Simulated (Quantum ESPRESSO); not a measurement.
**InP: band edges against volume**

How do the gap and the masses of InP follow its volume? The cell was relaxed beforehand at this level; its volume lies 5.1 % over that of the starting entry.

Calculated with Quantum ESPRESSO 7.5; DFT PBE, scalar-relativistic, plane waves, PseudoDojo norm-conserving pseudopotentials, table sr-pbe-0.4.1-standard.

The database entry behind the starting cell differs from later determinations by our own check (0.1 to 0.3 % short, probably kX units), so it need not match the best structure at ambient conditions.

## (1) The structure

Symmetry: F-43m, No. 216, cubic system. The conventional cell has a = 5.960 Å, b = 5.960 Å, c = 5.960 Å, α = 90.00°, β = 90.00°, γ = 90.00°. Nearest to In lie 4 P at 2.58 Å. P has 4 In at 2.58 Å nearest. Farther neighbours are not listed.

## (2) Ground state

The ground state of the cell from which the strained cells are made.

Input file scf.in:

```
&control
   calculation = 'scf'
   prefix = 'x'
   outdir = './tmp'
   pseudo_dir = './pseudo'
   tprnfor = .true.
   tstress = .true.
/
&system
   ibrav = 0
   nat = 2
   ntyp = 2
   ecutwfc = 70.0
   occupations = 'fixed'
   nbnd = 11
/
&electrons
   conv_thr = 1.0d-12
   mixing_beta = 0.7
   electron_maxstep = 100
/
ATOMIC_SPECIES
 In    114.8180  In.upf
 P      30.9738  P.upf
CELL_PARAMETERS angstrom
     0.000000000    2.979904443    2.979904443
     2.979904443    0.000000000    2.979904443
     2.979904443    2.979904443    0.000000000
ATOMIC_POSITIONS crystal
 In     0.000000000   0.000000000   0.000000000
 P      0.750000000   0.750000000   0.750000000
K_POINTS automatic
 6 6 6 0 0 0
```

Command:

```bash
$ OMP_NUM_THREADS=1 mpirun -n 4 pw.x -nk 4 -in scf.in > scf.out
```

Log:

```text
Program PWSCF v.7.5

     This program is part of the open-source Quantum ESPRESSO suite
     for quantum simulation of materials; please cite
         "P. Giannozzi et al., J. Phys.:Condens. Matter 21 395502 (2009);
         "P. Giannozzi et al., J. Phys.:Condens. Matter 29 465901 (2017);
         "P. Giannozzi et al., J. Chem. Phys. 152 154105 (2020);
     in publications or presentations arising from this work. More details at

     Message from routine setup:
[...]
Total force =     0.000000     Total SCF correction =     0.000000

     Computing stress (Cartesian axis) and pressure

          total   stress  (Ry/bohr**3)                   (kbar)     P=        0.27
   0.00000185   0.00000000   0.00000000            0.27        0.00        0.00
   0.00000000   0.00000185   0.00000000            0.00        0.27        0.00
  -0.00000000   0.00000000   0.00000185           -0.00        0.00        0.27

     Writing all to output data dir ./tmp/x.save/ :
     XML data file, charge density, pseudopotentials, collected wavefunctions

   JOB DONE.
[key lines of the parts left out:]
!    total energy              =    -146.78862443 Ry
convergence has been achieved in  11 iterations
```

The job ended after 4.5 s (4 MPI ranks of Arm Neoverse V2, shared host; peak memory 0.08 GiB; 18 s of CPU time).

This step gave:

| Property | Result |
| --- | --- |
| free energy | -1997.1610 eV |
| energy per atom | -998.5805 eV |
| volume per atom | 26.46 Å³ |
| pressure | 0.02700 GPa |
| gap on the ground-state mesh | 0.4335 eV |

At this level the gap is 0.43 eV on the k-mesh of the self-consistent run, which can miss the band edges.

## (3) Cell, V/V0 = 1

The unstrained member of the series.

Changes to scf.in since step 2:

```diff
@@ -13,7 +13,8 @@
    ecutwfc = 70.0
-   occupations = 'fixed'
-   nbnd = 11
+   occupations = 'smearing'
+   smearing = 'gaussian'
+   degauss = 0.001
 /
 &electrons
-   conv_thr = 1.0d-12
+   conv_thr = 1.0d-10
    mixing_beta = 0.7
```

Log:

```text
[banner, memory and clock lines left out]
Program PWSCF v.7.5

     Message from routine setup:
     using ibrav=0 with symmetry is DISCOURAGED, use correct ibrav instead

     G-vector sticks info

     bravais-lattice index     =            0
     lattice parameter (alat)  =       7.9637  a.u.
     unit-cell volume          =     357.1360 (a.u.)^3
     number of atoms/cell      =            2
     number of atomic types    =            2
[...]
Total force =     0.000000     Total SCF correction =     0.000000

     Computing stress (Cartesian axis) and pressure

          total   stress  (Ry/bohr**3)                   (kbar)     P=        0.27
   0.00000185  -0.00000000  -0.00000000            0.27       -0.00       -0.00
  -0.00000000   0.00000185  -0.00000000           -0.00        0.27       -0.00
  -0.00000000  -0.00000000   0.00000185           -0.00       -0.00        0.27

     XML data file, charge density, pseudopotentials, collected wavefunctions
[key lines of the parts left out:]
!    total energy              =    -146.78862443 Ry
the Fermi energy is     6.5985 ev
convergence has been achieved in  10 iterations
```

Wall time 4.7 s (4 MPI ranks); peak memory 0.08 GiB; 18 s of CPU time.

The pressure is 0.03 GPa.

The run ends at a pressure of 0.03 GPa.

## (4) Band edges, V/V0 = 1

Central differences along 13 directions give the curvature at each extremum. Two step lengths are used, which the caption names.

Input file bands.in:

```
&control
  verbosity = 'high'
   calculation = 'bands'
   prefix = 'x'
   outdir = './tmp'
   pseudo_dir = './pseudo'
/
&system
  nbnd = 17
   ibrav = 0
   nat = 2
   ntyp = 2
   ecutwfc = 70.0
   occupations = 'smearing'
   smearing = 'gaussian'
   degauss = 0.001
/
&electrons
  diago_full_acc = .true.
  diago_thr_init = 1.0d-9
   conv_thr = 1.0d-10
   mixing_beta = 0.7
   electron_maxstep = 100
/
ATOMIC_SPECIES
 In    114.8180  In.upf
 P      30.9738  P.upf
CELL_PARAMETERS angstrom
     0.000000000    2.979904443    2.979904443
     2.979904443    0.000000000    2.979904443
     2.979904443    2.979904443    0.000000000
ATOMIC_POSITIONS crystal
 In     0.000000000   0.000000000   0.000000000
 P      0.750000000   0.750000000   0.750000000
K_POINTS crystal
 159
   0.000000000  0.000000000  0.000000000 1
   0.000000000  0.003794132  0.003794132 1
   0.003794132  0.000000000  0.003794132 1
   0.003794132  0.003794132  0.000000000 1
   0.002682857  0.002682857  0.005365713 1
  -0.002682857  0.002682857  0.000000000 1
   0.002682857  0.005365713  0.002682857 1
  -0.002682857  0.000000000  0.002682857 1
      [... 151 more points cut here ...]
```

Command:

```bash
$ OMP_NUM_THREADS=1 mpirun -n 4 pw.x -nk 4 -in bands.in > bands.out
```

Log:

```text
[banner, memory and clock lines left out]
Program PWSCF v.7.5

     Atomic positions and unit cell read from directory:
     ./tmp/x.save/

     Message from routine setup:
     using ibrav=0 with symmetry is DISCOURAGED, use correct ibrav instead

     G-vector sticks info

     bravais-lattice index     =            0
     lattice parameter (alat)  =       7.9637  a.u.
     unit-cell volume          =     357.1360 (a.u.)^3
     number of atoms/cell      =            2
     number of atomic types    =            2
     number of electrons       =        18.00
[...]
k = 0.0054 0.0000-0.0000 (  3527 PWs)   bands (ev):

    -7.6272  -7.6272  -7.6272  -7.5018  -7.5018  -4.6652   6.5153   6.5216
[...]
17.6393

          k = 0.0000 0.0054-0.0000 (  3527 PWs)   bands (ev):

[...]
17.6393

          k =-0.0000 0.0000 0.0054 (  3527 PWs)   bands (ev):

[...]
17.6393

     [... levels at further points cut ...]
          k = 0.0116-0.0116-0.0116 (  3527 PWs)   bands (ev):

    -7.6275  -7.6271  -7.6271  -7.5018  -7.5018  -4.6625   6.4329   6.5189
     6.5189   7.0365  10.6050  10.6106  10.6106  14.8936  15.8357  15.8357
    17.6212

     XML data file, pseudopotentials, collected wavefunctions
```

Run time: 37 s. Hardware: 4 MPI ranks; peak memory 0.08 GiB; 2.5 min of CPU time.

Principal masses from central differences at 0.008 and 0.03 1/Å; none where several bands meet, where no mass tensor could be fitted or where the gap at the point is too small for a parabola; 0.04 and 0.08 1/Å away from Γ, extrapolated to zero step, since the plane-wave count jumps with k. Band extrema:

```csv
band,point,k1,k2,k3,valleys in the zone,degeneracy,E - E_VBM (eV),direct gap there (eV),m1 (m_e),m2 (m_e),m3 (m_e),DOS mass of one valley (m_e),conductivity mass (m_e),non-parabolicity (1/eV)
conduction,Γ,0,0,0,1,1,0.4336,0.4336,0.0357,0.0357,0.0357,0.0357,0.0357,2.3
conduction,L,0,0,-0.5,4,1,1.374,2.274,0.138,0.138,2.13,0.344,0.201,-
valence,Γ,0,0,0,1,3,0,0.4336,-,-,-,-,-,-
```

The gap is 0.434 eV. Spin–orbit coupling, left out, would remix the top valence bands.

## (5) Cell, V/V0 = 0.98

The volume is imposed; shape and ions relax where symmetry leaves them free.

The cell differs from the one that the last finished run ended in (a 4.214 → 4.186 Å, b 4.214 → 4.186 Å, c 4.214 → 4.186 Å).

Changes to scf.in since step 3:

```diff
@@ -26,5 +26,5 @@
 CELL_PARAMETERS angstrom
-     0.000000000    2.979904443    2.979904443
-     2.979904443    0.000000000    2.979904443
-     2.979904443    2.979904443    0.000000000
+     0.000000000    2.959904482    2.959904482
+     2.959904482    0.000000000    2.959904482
+     2.959904482    2.959904482    0.000000000
 ATOMIC_POSITIONS crystal
```

Command:

```bash
$ OMP_NUM_THREADS=1 mpirun -n 4 pw.x -nk 4 -in scf.in > scf.out
```

Log:

```text
[banner, memory and clock lines left out]
Program PWSCF v.7.5

     Message from routine setup:
     using ibrav=0 with symmetry is DISCOURAGED, use correct ibrav instead

     G-vector sticks info

     bravais-lattice index     =            0
     lattice parameter (alat)  =       7.9103  a.u.
     unit-cell volume          =     349.9933 (a.u.)^3
     number of atoms/cell      =            2
     number of atomic types    =            2
[...]
Total force =     0.000000     Total SCF correction =     0.000000

     Computing stress (Cartesian axis) and pressure

          total   stress  (Ry/bohr**3)                   (kbar)     P=       12.95
   0.00008803  -0.00000000   0.00000000           12.95       -0.00        0.00
  -0.00000000   0.00008803  -0.00000000           -0.00       12.95       -0.00
  -0.00000000  -0.00000000   0.00008803           -0.00       -0.00       12.95

     XML data file, charge density, pseudopotentials, collected wavefunctions
[key lines of the parts left out:]
!    total energy              =    -146.78830622 Ry
the Fermi energy is     6.9098 ev
convergence has been achieved in  10 iterations
```

It took 4.6 s on 4 MPI ranks; peak memory 0.17 GiB; 18 s of CPU time.

The pressure is 1.29 GPa.

The run ends at a pressure of 1.29 GPa.

## (6) Band edges, V/V0 = 0.98

Input file bands.in:

```
&control
  verbosity = 'high'
   calculation = 'bands'
   prefix = 'x'
   outdir = './tmp'
   pseudo_dir = './pseudo'
/
&system
  nbnd = 17
   ibrav = 0
   nat = 2
   ntyp = 2
   ecutwfc = 70.0
   occupations = 'smearing'
   smearing = 'gaussian'
   degauss = 0.001
/
&electrons
  diago_full_acc = .true.
  diago_thr_init = 1.0d-9
   conv_thr = 1.0d-10
   mixing_beta = 0.7
   electron_maxstep = 100
/
ATOMIC_SPECIES
 In    114.8180  In.upf
 P      30.9738  P.upf
CELL_PARAMETERS angstrom
     0.000000000    2.959904482    2.959904482
     2.959904482    0.000000000    2.959904482
     2.959904482    2.959904482    0.000000000
ATOMIC_POSITIONS crystal
 In     0.000000000   0.000000000   0.000000000
 P      0.750000000   0.750000000   0.750000000
K_POINTS crystal
 106
   0.000000000  0.000000000  0.000000000 1
   0.000000000  0.003768667  0.003768667 1
   0.003768667  0.000000000  0.003768667 1
   0.003768667  0.003768667  0.000000000 1
   0.002664850  0.002664850  0.005329701 1
  -0.002664850  0.002664850  0.000000000 1
   0.002664850  0.005329701  0.002664850 1
  -0.002664850  0.000000000  0.002664850 1
      [... 98 more points cut here ...]
```

Command:

```bash
$ OMP_NUM_THREADS=1 mpirun -n 4 pw.x -nk 4 -in bands.in > bands.out
```

Log:

```text
[banner, memory and clock lines left out]
Program PWSCF v.7.5

     Atomic positions and unit cell read from directory:
     ./tmp/x.save/

     Message from routine setup:
     using ibrav=0 with symmetry is DISCOURAGED, use correct ibrav instead

     G-vector sticks info

     bravais-lattice index     =            0
     lattice parameter (alat)  =       7.9103  a.u.
     unit-cell volume          =     349.9933 (a.u.)^3
     number of atoms/cell      =            2
     number of atomic types    =            2
     number of electrons       =        18.00
[...]
k = 0.0053-0.0000 0.0000 (  3479 PWs)   bands (ev):

    -7.4161  -7.4161  -7.4161  -7.2817  -7.2817  -4.5479   6.7643   6.7693
[...]
17.9360

          k =-0.0000 0.0053 0.0000 (  3479 PWs)   bands (ev):

[...]
17.9360

          k = 0.0000-0.0000 0.0053 (  3479 PWs)   bands (ev):

[...]
17.9360

     [... levels at further points cut ...]
          k = 0.0115-0.0115-0.0115 (  3479 PWs)   bands (ev):

    -7.4164  -7.4159  -7.4159  -7.2817  -7.2817  -4.5451   6.6922   6.7665
     6.7665   7.3835  10.8560  10.8616  10.8616  15.2334  16.1159  16.1159
    17.9179

     XML data file, pseudopotentials, collected wavefunctions
```

Wall time 24 s (4 MPI ranks); peak memory 0.17 GiB; 97 s of CPU time.

Principal masses from central differences at 0.008 and 0.03 1/Å; none where several bands meet, where no mass tensor could be fitted or where the gap at the point is too small for a parabola; 0.04 and 0.08 1/Å away from Γ, extrapolated to zero step, since the plane-wave count jumps with k. Band extrema:

```csv
band,point,k1,k2,k3,valleys in the zone,degeneracy,E - E_VBM (eV),direct gap there (eV),m1 (m_e),m2 (m_e),m3 (m_e),DOS mass of one valley (m_e),conductivity mass (m_e),non-parabolicity (1/eV)
conduction,Γ,0,0,0,1,1,0.5446,0.5446,0.0438,0.0438,0.0438,0.0438,0.0438,1.8
valence,Γ,0,0,0,1,3,0,0.5446,-,-,-,-,-,-
```

The gap is 0.545 eV, +111 meV against the first member of the series.

## (7) Cell, V/V0 = 1.02

The cell differs from the one that the last finished run ended in (a 4.186 → 4.242 Å, b 4.186 → 4.242 Å, c 4.186 → 4.242 Å).

Changes to scf.in since step 5:

```diff
@@ -26,5 +26,5 @@
 CELL_PARAMETERS angstrom
-     0.000000000    2.959904482    2.959904482
-     2.959904482    0.000000000    2.959904482
-     2.959904482    2.959904482    0.000000000
+     0.000000000    2.999639485    2.999639485
+     2.999639485    0.000000000    2.999639485
+     2.999639485    2.999639485    0.000000000
 ATOMIC_POSITIONS crystal
```

Command:

```bash
$ OMP_NUM_THREADS=1 mpirun -n 4 pw.x -nk 4 -in scf.in > scf.out
```

Log:

```text
[banner, memory and clock lines left out]
Program PWSCF v.7.5

     Message from routine setup:
     using ibrav=0 with symmetry is DISCOURAGED, use correct ibrav instead

     G-vector sticks info

     bravais-lattice index     =            0
     lattice parameter (alat)  =       8.0165  a.u.
     unit-cell volume          =     364.2787 (a.u.)^3
     number of atoms/cell      =            2
     number of atomic types    =            2
[...]
Total force =     0.000000     Total SCF correction =     0.000000

     Computing stress (Cartesian axis) and pressure

          total   stress  (Ry/bohr**3)                   (kbar)     P=      -11.05
  -0.00007509   0.00000000  -0.00000000          -11.05        0.00       -0.00
   0.00000000  -0.00007509   0.00000000            0.00      -11.05        0.00
  -0.00000000   0.00000000  -0.00007509           -0.00        0.00      -11.05

     XML data file, charge density, pseudopotentials, collected wavefunctions
[key lines of the parts left out:]
!    total energy              =    -146.78836047 Ry
the Fermi energy is     6.4823 ev
convergence has been achieved in  10 iterations
```

Run time: 4.8 s. Hardware: 4 MPI ranks; peak memory 0.17 GiB; 19 s of CPU time.

The pressure is -1.10 GPa.

The run ends at a pressure of -1.10 GPa.

## (8) Band edges, V/V0 = 1.02

Input file bands.in:

```
&control
  verbosity = 'high'
   calculation = 'bands'
   prefix = 'x'
   outdir = './tmp'
   pseudo_dir = './pseudo'
/
&system
  nbnd = 17
   ibrav = 0
   nat = 2
   ntyp = 2
   ecutwfc = 70.0
   occupations = 'smearing'
   smearing = 'gaussian'
   degauss = 0.001
/
&electrons
  diago_full_acc = .true.
  diago_thr_init = 1.0d-9
   conv_thr = 1.0d-10
   mixing_beta = 0.7
   electron_maxstep = 100
/
ATOMIC_SPECIES
 In    114.8180  In.upf
 P      30.9738  P.upf
CELL_PARAMETERS angstrom
     0.000000000    2.999639485    2.999639485
     2.999639485    0.000000000    2.999639485
     2.999639485    2.999639485    0.000000000
ATOMIC_POSITIONS crystal
 In     0.000000000   0.000000000   0.000000000
 P      0.750000000   0.750000000   0.750000000
K_POINTS crystal
 106
   0.000000000  0.000000000  0.000000000 1
   0.000000000  0.003819260  0.003819260 1
   0.003819260  0.000000000  0.003819260 1
   0.003819260  0.003819260  0.000000000 1
   0.002700624  0.002700624  0.005401249 1
  -0.002700624  0.002700624  0.000000000 1
   0.002700624  0.005401249  0.002700624 1
  -0.002700624  0.000000000  0.002700624 1
      [... 98 more points cut here ...]
```

Command:

```bash
$ OMP_NUM_THREADS=1 mpirun -n 4 pw.x -nk 4 -in bands.in > bands.out
```

Log:

```text
[banner, memory and clock lines left out]
Program PWSCF v.7.5

     Atomic positions and unit cell read from directory:
     ./tmp/x.save/

     Message from routine setup:
     using ibrav=0 with symmetry is DISCOURAGED, use correct ibrav instead

     G-vector sticks info

     bravais-lattice index     =            0
     lattice parameter (alat)  =       8.0165  a.u.
     unit-cell volume          =     364.2787 (a.u.)^3
     number of atoms/cell      =            2
     number of atomic types    =            2
     number of electrons       =        18.00
[...]
k = 0.0054-0.0000 0.0000 (  3663 PWs)   bands (ev):

    -7.8318  -7.8318  -7.8318  -7.7148  -7.7148  -4.7784   6.2760   6.2844
[...]
17.3534

          k =-0.0000 0.0054 0.0000 (  3663 PWs)   bands (ev):

[...]
17.3534

          k = 0.0000-0.0000 0.0054 (  3663 PWs)   bands (ev):

[...]
17.3534

     [... levels at further points cut ...]
          k = 0.0117-0.0117-0.0117 (  3671 PWs)   bands (ev):

    -7.8320  -7.8317  -7.8317  -7.7148  -7.7148  -4.7758   6.1800   6.2816
     6.2816   6.7064  10.3630  10.3688  10.3688  14.5674  15.5661  15.5661
    17.3353

     XML data file, pseudopotentials, collected wavefunctions
```

The job ended after 25 s (4 MPI ranks; peak memory 0.17 GiB; 1.7 min of CPU time).

Principal masses from central differences at 0.008 and 0.03 1/Å; none where several bands meet, where no mass tensor could be fitted or where the gap at the point is too small for a parabola; 0.04 and 0.08 1/Å away from Γ, extrapolated to zero step, since the plane-wave count jumps with k. Band extrema:

```csv
band,point,k1,k2,k3,valleys in the zone,degeneracy,E - E_VBM (eV),direct gap there (eV),m1 (m_e),m2 (m_e),m3 (m_e),DOS mass of one valley (m_e),conductivity mass (m_e),non-parabolicity (1/eV)
conduction,Γ,0,0,0,1,1,0.3249,0.3249,0.0275,0.0275,0.0275,0.0275,0.0275,2.9
valence,Γ,0,0,0,1,3,0,0.3249,-,-,-,-,-,-
```

The gap is 0.325 eV, -109 meV against the first member of the series.

## (9) Cell, V/V0 = 0.96

The cell differs from the one that the last finished run ended in (a 4.242 → 4.157 Å, b 4.242 → 4.157 Å, c 4.242 → 4.157 Å).

Changes to scf.in since step 7:

```diff
@@ -26,5 +26,5 @@
 CELL_PARAMETERS angstrom
-     0.000000000    2.999639485    2.999639485
-     2.999639485    0.000000000    2.999639485
-     2.999639485    2.999639485    0.000000000
+     0.000000000    2.939630527    2.939630527
+     2.939630527    0.000000000    2.939630527
+     2.939630527    2.939630527    0.000000000
 ATOMIC_POSITIONS crystal
```

Command:

```bash
$ OMP_NUM_THREADS=1 mpirun -n 4 pw.x -nk 4 -in scf.in > scf.out
```

Log:

```text
[banner, memory and clock lines left out]
Program PWSCF v.7.5

     Message from routine setup:
     using ibrav=0 with symmetry is DISCOURAGED, use correct ibrav instead

     G-vector sticks info

     bravais-lattice index     =            0
     lattice parameter (alat)  =       7.8561  a.u.
     unit-cell volume          =     342.8505 (a.u.)^3
     number of atoms/cell      =            2
     number of atomic types    =            2
[...]
Total force =     0.000000     Total SCF correction =     0.000000

     Computing stress (Cartesian axis) and pressure

          total   stress  (Ry/bohr**3)                   (kbar)     P=       27.15
   0.00018453   0.00000000  -0.00000000           27.15        0.00       -0.00
   0.00000000   0.00018453   0.00000000            0.00       27.15        0.00
   0.00000000   0.00000000   0.00018453            0.00        0.00       27.15

     XML data file, charge density, pseudopotentials, collected wavefunctions
[key lines of the parts left out:]
!    total energy              =    -146.78733566 Ry
the Fermi energy is     7.6099 ev
convergence has been achieved in   9 iterations
```

It took 4.3 s on 4 MPI ranks; peak memory 0.17 GiB.

The pressure is 2.71 GPa.

The run ends at a pressure of 2.71 GPa.

[end of part 1 of 3]

[Launcher and loader lines and one remark on files are left out of these logs.]

[Logs are printed without paths, hosts, clocks, repeated set-up lines and the standing remarks that a program may print on its own settings, such as how far it seeks lower states.]

[Hosts, paths, dates, database ids (printed as entryN), source tags and the programs' standing remarks are cut or masked in the printed files.]
